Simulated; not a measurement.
# MnO2: parallel and opposed starts

Does MnO2 prefer parallel or opposed moments?

Program: an electronic-structure code. Level of theory: PBEsol with U = 4 eV on Mn d; plane-wave spin-polarised DFT, collinear, default PAW files, self-consistent single point. Results are calculated unless marked as measured.

## Step 1: The starting structure

The structure is hexagonal, space group P6_3/mmc (No. 194). Conventional cell: a = 2.855 Å, b = 2.855 Å, c = 10.222 Å, α = 90.00°, β = 90.00°, γ = 120.00°. Nearest to Mn lie 6 O at 1.90 Å. Nearest to O lie 3 Mn at 1.90 Å. Farther neighbours and most contacts between anions are not listed.

## Step 2: Start 1: ferro ++

The first start has every moment pointing the same way.

Contents of input.yaml:

```yaml
crystal:
  lattice:
    - [2.8549554371, 0.0, 0.0]
    - [-1.4274777185, 2.4724639352, 0.0]
    - [0.0, 0.0, 10.2217427273]
  atoms:
    - { symbol: Mn, position: [0.0, 0.0, 0.0], spin: 4.5 }
    - { symbol: Mn, position: [0.0, 0.0, 0.5], spin: 4.5 }
    - { symbol: O, position: [0.33333333, 0.66666667, 0.90685645] }
    - { symbol: O, position: [0.33333333, 0.66666667, 0.59314355] }
    - { symbol: O, position: [0.66666667, 0.33333333, 0.09314355] }
    - { symbol: O, position: [0.66666667, 0.33333333, 0.40685645] }
magnetization:
  spin_polarized: true
kpoints:
  mp_grid: { grid: [12, 12, 4] }
hamiltonian:
  xc: pbesol
  hubbard:
    sites: [{ species: Mn, l: d, u_eff: 4.0 }]
    projectors: ortho-atomic
scf:
  occupations: { method: fermi_dirac, width: 0.1 }
checkpoint:
  write: ground.run
  compress: false
  write_wavefunctions: false
  write_every: 100000
output:
  write_density: true
  write_potential: true
  elf: true
  volumetric_format: npy
```

Run with:

```bash
dft run input.yaml --threads 4 --pin off --max-ram 8192MiB --backend cpu --events-out ev --progress --plain --runs-dir out
```

Numbers of over 12 decimals in the logs are rounded to 6 here.

The program printed:

```text
Engine: dft, x86_64-unknown-linux-gnu
Pseudopotentials: kind: paw
Pseudopotential: Mn, paw, valence charge 15, recommended cutoff 420 eV (normal), Mn.paw
Pseudopotential: O, paw, valence charge 6, recommended cutoff 420 eV (normal), O.paw
Functional definition: PBEsol
  exchange = pbesol_x
  correlation = pbesol_c
Crystal: 6 atoms, lattice volume = 72.153 Å³
Basis set: ecut = 420 eV, 1427 PW (Γ)
Bands: 38, of which v1, the nominal top of the filled ones, is band 27 counted from 1 (26 counted from 0)
Symmetry: 24 space group operations
Space group: P63/mmc (ITA 194), of the structure as read, at distance tolerance 4.2e-5 Å
Magnetic group: BNS 194.263 (UNI 1493), of the structure as read, at distance tolerance 4.2e-5 Å
k-points: 57 of 576
Non-local potential: Mn, projectors of the file, l = 0: 3, l = 1: 2, l = 2: 3, l = 3: 1
Non-local potential: O, projectors of the file, l = 0: 2, l = 1: 2, l = 2: 1
PAW form: soft (Blöchl's): semilocal exchange-correlation on the pseudo side does not see the compensation charge
PAW frozen core: Mn, regenerated for the run's functional, and the local potential with it (the file was generated under x = pbe(κ = 0.804, μ = 0.219515), c = pbe(β = 0.066725))
PAW frozen core: O, regenerated for the run's functional, and the local potential with it (the file was generated under x = pbe(κ = 0.804, μ = 0.219515), c = pbe(β = 0.066725))
PAW one-centre angular grid: Mn, 590 points (default); XC on 64 Gauss nodes
PAW one-centre angular grid: O, 110 points (default); XC on 64 Gauss nodes
Initial density: superposition of atomic densities (chi_scale 0.1, normalization cell, long waves kept (reshape's long-wave potential 0.21 eV rms))
Starting moments: Σ|m| = 9 μB on 2 of 6 sites
Initial wavefunctions: pseudopotential atomic-orbital guess
Functional: x = pbesol(κ = 0.804, μ = 0.123457), c = pbesol(β = 0.046)
SCF iter   1: F=—  HF=-9976.642794 eV  |F-HF|=—  |Δ(HF+E_count)|=         —  Δρ=1.20e-1 (↑8.23e-2 ↓1.20e-1)  dr2=2.76e1  dr2_m=1.35e0  M=6.081 μB ∫|m|=7.988 μB  β_m=0.30  ethr=3.10e-3  ⟨swp⟩=6.6  Hψ=18077  notcnv=0
preconditioner: auto → none  [metal: Δε(μ)=0.144 eV  Ē_g=12.835 eV  σ=0.100 eV  W_gap=0.34  n_scr=14 (ndim 8)  ℏωp=26.9 eV  f_vac=0.193  D(μ)=0.91/eV (n_scr^D=4)  sad-step TF]
SCF iter   2: F=—  HF=-9974.226529 eV  |F-HF|=—  |Δ(HF+E_count)|=    2.42e0  Δρ=4.82e-2 (↑4.82e-2 ↓4.75e-2)  dr2=2.05e0  dr2_m=1.18e0  M=6.000 μB ∫|m|=8.142 μB  β_m=0.30  ethr=3.10e-3  ⟨swp⟩=3.1  Hψ=9992  notcnv=0  defer=228
SCF iter   3: F=—  HF=-9974.392441 eV  |F-HF|=—  |Δ(HF+E_count)|=   1.66e-1  Δρ=4.21e-2 (↑4.21e-2 ↓3.06e-2)  dr2=5.27e-1  dr2_m=7.19e-1  M=6.000 μB ∫|m|=7.978 μB  β_m=0.30  ethr=3.10e-3  ⟨swp⟩=3.1  Hψ=7425  notcnv=0  defer=228
SCF iter   4: F=—  HF=-9974.769583 eV  |F-HF|=—  |Δ(HF+E_count)|=   3.77e-1  Δρ=2.98e-2 (↑2.98e-2 ↓2.06e-2)  dr2=6.22e-2  dr2_m=3.94e-1  M=6.000 μB ∫|m|=7.852 μB  β_m=0.30  ethr=9.76e-4  ⟨swp⟩=3.2  Hψ=8116  notcnv=0  defer=228
SCF iter   5: F=—  HF=-9975.038388 eV  |F-HF|=—  |Δ(HF+E_count)|=   2.69e-1  Δρ=1.83e-2 (↑1.83e-2 ↓1.78e-2)  dr2=3.51e-3  dr2_m=2.15e-1  M=6.000 μB ∫|m|=7.751 μB  β_m=0.30  ethr=1.15e-4  ⟨swp⟩=2.3  Hψ=8122  notcnv=0  defer=226
SCF iter   6: F=—  HF=-9975.159958 eV  |F-HF|=—  |Δ(HF+E_count)|=   1.22e-1  Δρ=1.63e-2 (↑1.63e-2 ↓1.35e-2)  dr2=1.02e-2  dr2_m=1.46e-1  M=6.000 μB ∫|m|=7.640 μB  β_m=0.30  ethr=6.50e-6  ⟨swp⟩=2.1  Hψ=7426  notcnv=0  defer=224
SCF iter   7: F=—  HF=-9975.232299 eV  |F-HF|=—  |Δ(HF+E_count)|=   7.23e-2  Δρ=1.25e-2 (↑1.06e-2 ↓1.25e-2)  dr2=3.91e-3  dr2_m=8.77e-2  M=6.000 μB ∫|m|=7.559 μB  β_m=0.30  ethr=6.50e-6  ⟨swp⟩=2.0  Hψ=7612  notcnv=0  defer=224
Mixer restart at iter 7: flushing history
spin-set hold released at iteration 7 (site moments contracting): the magnetisation degrees of freedom join the quasi-Newton model from the next iteration; the mixer history was flushed
SCF iter   8: F=—  HF=-9975.277245 eV  |F-HF|=—  |Δ(HF+E_count)|=   4.49e-2  Δρ=1.17e-2 (↑1.17e-2 ↓8.78e-3)  dr2=7.74e-3  dr2_m=6.88e-2  M=6.000 μB ∫|m|=7.470 μB  β_m=0.65  ethr=6.50e-6  ⟨swp⟩=2.3  Hψ=7355  notcnv=0  defer=224
SCF iter   9: F=—  HF=-9975.367819 eV  |F-HF|=—  |Δ(HF+E_count)|=   9.06e-2  Δρ=1.29e-2 (↑4.20e-3 ↓1.29e-2)  dr2=1.95e-1  dr2_m=1.37e-2  M=6.000 μB ∫|m|=7.314 μB  β_m=0.61  ethr=6.50e-6  ⟨swp⟩=3.0  Hψ=9664  notcnv=0  defer=224
SCF iter  10: F=—  HF=-9975.364923 eV  |F-HF|=—  |Δ(HF+E_count)|=   2.90e-3  Δρ=3.58e-3 (↑3.58e-3 ↓2.09e-3)  dr2=1.98e-3  dr2_m=5.17e-3  M=6.000 μB ∫|m|=7.063 μB  β_m=0.80  ethr=6.50e-6  ⟨swp⟩=2.5  Hψ=9491  notcnv=0  defer=224
SCF iter  11: F=—  HF=-9975.368195 eV  |F-HF|=—  |Δ(HF+E_count)|=   3.27e-3  Δρ=9.93e-4 (↑5.43e-4 ↓9.93e-4)  dr2=5.35e-4  dr2_m=2.20e-4  M=6.000 μB ∫|m|=6.983 μB  β_m=0.69  ethr=3.66e-6  ⟨swp⟩=2.1  Hψ=5798  notcnv=0  defer=224
SCF iter  12: F=—  HF=-9975.368137 eV  |F-HF|=—  |Δ(HF+E_count)|=   5.82e-5  Δρ=2.54e-4 (↑2.54e-4 ↓8.46e-5)  dr2=4.72e-5  dr2_m=9.12e-6  M=6.000 μB ∫|m|=6.964 μB  β_m=0.62  ethr=9.91e-7  ⟨swp⟩=2.8  Hψ=8734  notcnv=0  defer=224
SCF iter  13: F=—  HF=-9975.368127 eV  |F-HF|=—  |Δ(HF+E_count)|=   9.51e-6  Δρ=5.56e-5 (↑5.56e-5 ↓4.01e-5)  dr2=6.27e-7  dr2_m=1.40e-6  M=6.000 μB ∫|m|=6.961 μB  β_m=0.81  ethr=8.74e-8  ⟨swp⟩=2.3  Hψ=6655  notcnv=0  defer=224
iter 14 met the thresholds in force, and the SCF goes on: an eigenvalue changes by 0.77 meV, over its tolerance of 0.50 meV (output.eigenvalues, Limitations)
SCF iter  14: F=-9975.368129 eV  HF=-9975.368129 eV  |F-HF|=2.52e-8  |Δ(HF+E_count)|=   1.74e-6  Δρ=8.26e-6 (↑8.26e-6 ↓2.49e-6)  dr2=4.18e-8  dr2_m=1.18e-8  M=6.000 μB ∫|m|=6.960 μB  β_m=0.83  ethr=1.85e-10  ⟨swp⟩=6.0  Hψ=19189  notcnv=0
SCF iter  15: F=-9975.368129 eV  HF=-9975.368129 eV  |F-HF|=2.95e-9  |Δ(HF+E_count)|=   8.84e-9  Δρ=1.89e-6 (↑1.89e-6 ↓1.14e-6)  dr2=3.67e-9  dr2_m=4.81e-10  M=6.000 μB ∫|m|=6.960 μB  ethr=7.74e-11  ⟨swp⟩=1.0  Hψ=10722  notcnv=0
SCF 1 converged in 15 iterations: F = -9975.368129 eV  dr2 = 3.67e-9
  greatest PAW one-centre occupation: 1.000 electrons in one spin orbital (limit 2), on the Mn atom at site 0 (counted from 0), in its partial waves of l = 1
SCF converged after 15 iterations
an eigenvalue changed by more than its tolerance at an iteration that met the thresholds in force, so the SCF went on 1 time: the last check found none over its tolerance
Magnetization: 6.0000 μB (30.0000 up, 24.0000 down)
Absolute magnetization: 6.9637 μB (∫|ρ↑−ρ↓|, with the PAW one-centre terms)
Spin contamination: 0.2434 ħ² per cell (⟨S²⟩ above its minimum at these occupations)
Per-site moments (μB) at R_I (Å): [(2.771654, 0.785203), (2.771654, 0.785203), (-0.103967, 0.785203), (-0.103967, 0.785203), (-0.103967, 0.785203), (-0.103967, 0.785203)]
Free energy (F): -9975.368129 eV
Harris-Foulkes:  -9975.368129 eV  (|F-HF|=2.95e-9)
Internal energy: -9975.368107 eV  (E = F + TS)
E sigma→0 (E₀):  -9975.368118 eV
Entropy (-TS):   -0.000022 eV (-0.004 meV/atom)
Fermi energy:    6.700269 eV
--- Per-component energies (eV) ---
  E_band       = -820.626238
  E_kinetic    = 1295.727216
  E_local      = -8283.513834  (includes V_loc(G=0)·N_el)
  E_nonlocal   = 671.717149
  E_hartree    = 3442.485445
  E_xc         = -515.758814
  E_vxc        = -662.197448  (∫ρ·V_xc dr)
  E_hubbard    = 4.984202  (on-site DFT+U / exact-exchange correction)
  E_vhub       = -10.714113  (the Hubbard potential's part of the band-sum identity)
  E_paw        = -3138.771808  (= ΣΔE_a)
  E_vpaw       = -716.629801  (= ΣTr[D̂ρ^β])
  E_aug_tail   = 0.009547  (compensation charges beyond the density's cutoff)
  E_ewald      = -3452.727662
  E_core_change = 0.480452  (= ΣΔE_core)
  E_smearing   = -0.000022  (= −TS)
  E_closure    = 0.000000  (closes the sum)
  Σ components = -9975.368129   (vs F -9975.368129, Δ=0.00e0)
--- Band table (eV; the first three rows and the last of 114) ---
  k-point 0 ↑: bands = [... 23 lower, 5.0940, 5.1014, 5.1014, 5.1127, 5.1247, 5.1247, 5.4232, 9.0087, ... 7 higher]
  k-point 1 ↑: bands = [... 23 lower, 4.8785, 5.1051, 5.1051, 5.1212, 5.1212, 5.2640, 5.4087, 9.0121, ... 7 higher]
  k-point 2 ↑: bands = [... 23 lower, 4.6252, 5.1134, 5.1134, 5.1134, 5.1134, 5.3598, 5.3598, 9.0204, ... 7 higher]
  k-point 56 ↓: bands = [... 23 lower, 3.8228, 9.0464, 9.0464, 9.4754, 9.4754, 9.5454, 9.5454, 10.4427, ... 7 higher]
Occupation matrices written to <dir>
```

Elapsed: 15 s, on 4 threads of Intel Xeon Platinum 8259CL at 2.50GHz (Skylake/Cascade Lake), shared host; peak memory 0.65 GiB; 52 s of CPU time.

Site moment by atom:

```
atom  site moment (μB)
 Mn1              2.77
 Mn2              2.77
  O3             -0.10
  O4             -0.10
  O5             -0.10
  O6             -0.10
```

The run ends ferromagnetic, with moments up to 2.77 μB.

Spin density in the ac plane at fractional y = 0.000, with atoms of Mn within 0.2 Å of it.

Ten even steps from '0' (0.0 e/Å³) to '9' (6.0 e/Å³), each cell a mean:
```
652100000000125
110000000000001
000000000000000
000000000000000
000000000000000
000000000000000
000000000000000
000000000000000
000000000000000
000000000000000
321000000000012
974100000000147
652100000000125
110000000000001
000000000000000
000000000000000
000000000000000
000000000000000
000000000000000
000000000000000
000000000000000
000000000000000
321000000000012
974100000000147
```
Columns run along a (2.9 Å), rows up along c (10.2 Å). Atoms in or near the plane, at fractional coordinates: Mn at (0.00, 0.00), Mn at (0.00, 0.50).

Valence density in the ac plane at fractional y = 0.000, with atoms of Mn within 0.2 Å of it. It is the smooth field of the valence electrons, not physical close to the nuclei.

Ten steps, logarithmic in the rise over the least value, from '0' (0 e/Å³) to '9' (24 e/Å³), each cell a mean:
```
987532211223578
443222222222234
111111222211111
000000111100000
000000000000000
000000000000000
000000000000000
000000000000000
000011111111000
221112222221112
765322222222356
998632111123689
987532211223578
443222222222234
111111222211111
000000111100000
000000000000000
000000000000000
000000000000000
000000000000000
000011111111000
221112222221112
765322222222356
998632111123689
```
Columns run along a (2.9 Å), rows up along c (10.2 Å). Atoms in or near the plane, at fractional coordinates: Mn at (0.00, 0.00), Mn at (0.00, 0.50).

ELF in the ac plane at fractional y = 0.000, with atoms of Mn within 0.2 Å of it. It is the smooth field of the valence electrons, not physical close to the nuclei.

Values, 24 rows by 15 columns, each cell a mean:
```
0.80 0.76 0.64 0.41 0.20 0.15 0.22 0.28 0.28 0.22 0.15 0.20 0.41 0.64 0.76
0.40 0.35 0.24 0.16 0.20 0.38 0.54 0.61 0.61 0.55 0.38 0.20 0.16 0.24 0.35
0.09 0.09 0.10 0.15 0.31 0.51 0.63 0.68 0.68 0.63 0.51 0.31 0.15 0.09 0.09
0.03 0.04 0.05 0.10 0.22 0.37 0.49 0.55 0.55 0.49 0.37 0.21 0.10 0.05 0.04
0.01 0.01 0.02 0.03 0.07 0.13 0.19 0.22 0.22 0.19 0.13 0.07 0.03 0.02 0.01
0.00 0.00 0.00 0.00 0.01 0.01 0.01 0.02 0.02 0.01 0.01 0.01 0.00 0.00 0.00
0.00 0.00 0.01 0.01 0.02 0.04 0.06 0.07 0.07 0.06 0.04 0.02 0.01 0.01 0.00
0.02 0.02 0.03 0.06 0.13 0.24 0.34 0.39 0.39 0.34 0.24 0.13 0.06 0.03 0.02
0.06 0.06 0.07 0.14 0.28 0.46 0.58 0.63 0.63 0.58 0.46 0.28 0.14 0.07 0.06
0.19 0.16 0.13 0.14 0.28 0.49 0.63 0.68 0.67 0.63 0.49 0.28 0.14 0.13 0.16
0.62 0.57 0.42 0.25 0.17 0.25 0.40 0.48 0.48 0.40 0.25 0.17 0.25 0.42 0.57
0.88 0.85 0.74 0.52 0.25 0.12 0.13 0.17 0.16 0.13 0.12 0.25 0.52 0.74 0.85
0.80 0.76 0.64 0.41 0.20 0.15 0.22 0.28 0.28 0.22 0.15 0.20 0.41 0.64 0.76
0.40 0.35 0.24 0.16 0.20 0.38 0.55 0.61 0.61 0.54 0.38 0.20 0.16 0.24 0.35
0.09 0.09 0.09 0.15 0.31 0.51 0.63 0.68 0.68 0.63 0.51 0.31 0.15 0.10 0.09
0.03 0.04 0.05 0.10 0.21 0.37 0.49 0.55 0.55 0.49 0.37 0.22 0.10 0.05 0.04
0.01 0.01 0.02 0.03 0.07 0.13 0.19 0.22 0.22 0.19 0.13 0.07 0.03 0.02 0.01
0.00 0.00 0.00 0.00 0.01 0.01 0.01 0.02 0.02 0.01 0.01 0.01 0.00 0.00 0.00
0.00 0.00 0.01 0.01 0.02 0.04 0.06 0.07 0.07 0.06 0.04 0.02 0.01 0.01 0.00
0.02 0.02 0.03 0.06 0.13 0.24 0.34 0.39 0.39 0.34 0.24 0.13 0.06 0.03 0.02
0.06 0.06 0.07 0.14 0.28 0.46 0.58 0.63 0.63 0.58 0.46 0.28 0.14 0.07 0.06
0.19 0.16 0.13 0.14 0.28 0.49 0.63 0.67 0.68 0.63 0.49 0.28 0.14 0.13 0.16
0.62 0.57 0.42 0.25 0.17 0.25 0.40 0.48 0.48 0.40 0.25 0.17 0.25 0.42 0.57
0.88 0.85 0.74 0.52 0.25 0.12 0.13 0.16 0.17 0.13 0.12 0.25 0.52 0.74 0.85
```
Columns run along a (2.9 Å), rows up along c (10.2 Å). Atoms in or near the plane, at fractional coordinates: Mn at (0.00, 0.00), Mn at (0.00, 0.50).

## Step 3: Order 2, typed as antiferro q=(0,1/2,0) +−+−

Wavevectors q are in fractions of the reciprocal vectors of the first cell as typed.

Now an order with opposed moments, at the same cutoff and smearing.

To compare like with like, the orbital state of the lowest run so far is carried over.

The cell is doubled to 12 atoms to hold this order.

Contents of input.yaml:

```yaml
crystal:
  lattice:
    - [2.8549554371, 0.0, 0.0]
    - [-2.854955437, 4.9449278704, 0.0]
    - [0.0, 0.0, 10.2217427273]
  atoms:
    - { symbol: Mn, position: [0.0, 0.0, 0.0], spin: 4.5 }
    - { symbol: Mn, position: [0.0, 0.5, 0.0], spin: -4.5 }
    - { symbol: Mn, position: [0.0, 0.0, 0.5], spin: 4.5 }
    - { symbol: Mn, position: [0.0, 0.5, 0.5], spin: -4.5 }
    - { symbol: O, position: [0.33333333, 0.333333335, 0.90685645] }
    - { symbol: O, position: [0.33333333, 0.833333335, 0.90685645] }
    - { symbol: O, position: [0.33333333, 0.333333335, 0.59314355] }
    - { symbol: O, position: [0.33333333, 0.833333335, 0.59314355] }
    - { symbol: O, position: [0.66666667, 0.166666665, 0.09314355] }
    - { symbol: O, position: [0.66666667, 0.666666665, 0.09314355] }
    - { symbol: O, position: [0.66666667, 0.166666665, 0.40685645] }
    - { symbol: O, position: [0.66666667, 0.666666665, 0.40685645] }
magnetization:
  spin_polarized: true
kpoints:
  mp_grid: { grid: [12, 6, 4] }
hamiltonian:
  xc: pbesol
  hubbard:
    occupation_matrices:
      a0_more:
        matrix:
          - [0.9919, 0.0, 0.0, 0.0, 0.0]
          - [0.0, 0.7579, 0.0, 0.0, 0.1982]
          - [0.0, 0.0, 0.7579, 0.1982, 0.0]
          - [0.0, 0.0, 0.1982, 0.8262, 0.0]
          - [0.0, 0.1982, 0.0, 0.0, 0.8262]
      a0_less:
        matrix:
          - [0.1038, 0.0, 0.0, 0.0, 0.0]
          - [0.0, 0.2359, 0.0, 0.0, -0.1149]
          - [0.0, 0.0, 0.2359, -0.1149, 0.0]
          - [0.0, 0.0, -0.1149, 0.2173, 0.0]
          - [0.0, -0.1149, 0.0, 0.0, 0.2173]
      a1_more:
        matrix:
          - [0.9919, 0.0, 0.0, 0.0, 0.0]
          - [0.0, 0.7579, 0.0, 0.0, -0.1982]
          - [0.0, 0.0, 0.7579, -0.1982, 0.0]
          - [0.0, 0.0, -0.1982, 0.8262, 0.0]
          - [0.0, -0.1982, 0.0, 0.0, 0.8262]
      a1_less:
        matrix:
          - [0.1038, 0.0, 0.0, 0.0, 0.0]
          - [0.0, 0.2359, 0.0, 0.0, 0.1149]
          - [0.0, 0.0, 0.2359, 0.1149, 0.0]
          - [0.0, 0.0, 0.1149, 0.2173, 0.0]
          - [0.0, 0.1149, 0.0, 0.0, 0.2173]
    sites:
      - { site: 0, l: d, u_eff: 4.0, starting_ns: [{ spin: up, occupation_matrix: a0_more }, { spin: down, occupation_matrix: a0_less }] }
      - { site: 1, l: d, u_eff: 4.0, starting_ns: [{ spin: up, occupation_matrix: a0_less }, { spin: down, occupation_matrix: a0_more }] }
      - { site: 2, l: d, u_eff: 4.0, starting_ns: [{ spin: up, occupation_matrix: a1_more }, { spin: down, occupation_matrix: a1_less }] }
      - { site: 3, l: d, u_eff: 4.0, starting_ns: [{ spin: up, occupation_matrix: a1_less }, { spin: down, occupation_matrix: a1_more }] }
    projectors: ortho-atomic
scf:
  occupations: { method: fermi_dirac, width: 0.1 }
  lower_state_search: "off"
checkpoint:
  write: ground.run
  compress: false
  write_wavefunctions: false
  write_every: 100000
```

The program printed:

```text
[...]
Crystal: 12 atoms, lattice volume = 144.306 Å³
Basis set: ecut = 420 eV, 2851 PW (Γ)
Bands: 76, of which v1, the nominal top of the filled ones, is band 54 counted from 1 (53 counted from 0)
Symmetry: 8 space group operations
[...]
k-points: 75 of 288
[...]
Starting moments: Σ|m| = 18 μB on 4 of 12 sites
Starting magnetic order: antiferromagnet; a translation exchanges its spin sublattices: spin-degenerate at every k-point
[...]
SCF iter   1: F=—  HF=-19954.841632 eV  |F-HF|=—  |Δ(HF+E_count)|=         —  Δρ=1.18e-1 (↑1.18e-1 ↓1.18e-1)  dr2=6.49e1  dr2_m=5.31e0  M=0.000 μB ∫|m|=14.065 μB  β_m=0.30  ethr=3.10e-3  ⟨swp⟩=6.5  Hψ=22276  notcnv=0  defer=183
[...]
SCF iter   2: F=—  HF=-19949.768008 eV  |F-HF|=—  |Δ(HF+E_count)|=    5.07e0  Δρ=6.06e-2 (↑6.06e-2 ↓6.06e-2)  dr2=5.03e0  dr2_m=3.43e0  M=0.000 μB ∫|m|=14.251 μB  β_m=0.30  ethr=3.10e-3  ⟨swp⟩=3.0  Hψ=12587  notcnv=0  defer=600
[...]
spin=Collinear: Resta preconditioning applied to the charge; magnetization (m = ρ↑ − ρ↓) channel mixes plain (no charge-response kernel on spin).
SCF iter   3: F=—  HF=-19950.015250 eV  |F-HF|=—  |Δ(HF+E_count)|=   2.47e-1  Δρ=3.98e-2 (↑3.98e-2 ↓3.98e-2)  dr2=2.36e0  dr2_m=1.67e0  M=0.000 μB ∫|m|=14.227 μB  β_m=0.30  ethr=3.10e-3  ⟨swp⟩=2.8  Hψ=7777  notcnv=0  defer=672
[...]
SCF iter  14: F=-19950.496590 eV  HF=-19950.496590 eV  |F-HF|=3.98e-8  |Δ(HF+E_count)|=   5.51e-8  Δρ=3.37e-6 (↑3.37e-6 ↓3.37e-6)  dr2=4.65e-8  dr2_m=4.24e-10  M=0.000 μB ∫|m|=13.532 μB  ethr=9.26e-11  ⟨swp⟩=1.9  Hψ=13172  notcnv=0
SCF 1 converged in 14 iterations: F = -19950.496590 eV  dr2 = 4.65e-8
[...]
SCF converged after 14 iterations
Magnetization: 0.0000 μB (54.0000 up, 54.0000 down)
Absolute magnetization: 13.5937 μB (∫|ρ↑−ρ↓|, with the PAW one-centre terms)
[...]
Per-site moments (μB) at R_I (Å): [(2.678513, 0.785203), (-2.678513, 0.785203), (2.678513, 0.785203), (-2.678513, 0.785203), (0.029443, 0.785203), (-0.029443, 0.785203), (0.029443, 0.785203), (-0.029443, 0.785203), (-0.029443, 0.785203), (0.029443, 0.785203), (-0.029443, 0.785203), (0.029443, 0.785203)]
Free energy (F): -19950.496590 eV
[...]
Internal energy: -19950.496548 eV  (E = F + TS)
E sigma→0 (E₀):  -19950.496569 eV
Entropy (-TS):   -0.000042 eV (-0.003 meV/atom)
Fermi energy:    6.582743 eV
[...]
--- Specified on-site occupations, and those of the state reported ---
  electrons in the specified blocks: 20.6812 specified, 20.7180 found
  site 0 (l=d) ↑: largest change of an orbital's occupation 0.0377; electrons 4.1601 specified, 4.1146 found; spectral distance 0.0389
  site 1 (l=d) ↓: largest change of an orbital's occupation 0.0377; electrons 4.1601 specified, 4.1146 found; spectral distance 0.0389
[...]
Occupation matrices written to <dir>
```

The job ended after 33 s (4 threads; peak memory 1.5 GiB; 2.1 min of CPU time).

Site moment by atom:

```
atom  site moment (μB)
 Mn1              2.68
 Mn2             -2.68
 Mn3              2.68
 Mn4             -2.68
  O5              0.03
  O6             -0.03
  O7              0.03
  O8             -0.03
  O9             -0.03
 O10              0.03
 O11             -0.03
 O12              0.03
```

The run ends antiferromagnetic, with moments up to 2.68 μB, 20.0 meV an atom above the first run in free energy.

[end of part 1 of 2]

[Logs and program files are shortened in this print: banners, set-up blocks, solver, clock and traceback lines can be left out without a mark of their own.]

[Logs are printed without paths, hosts, clocks, repeated set-up lines and the standing remarks that a program may print on its own settings, such as how far it seeks lower states.]

[Hosts, paths, dates, database ids (printed as entryN), source tags and the programs' standing remarks are cut or masked in the printed files.]

[Where a cell is said to come from a database of computed structures, the database is the Materials Project.]
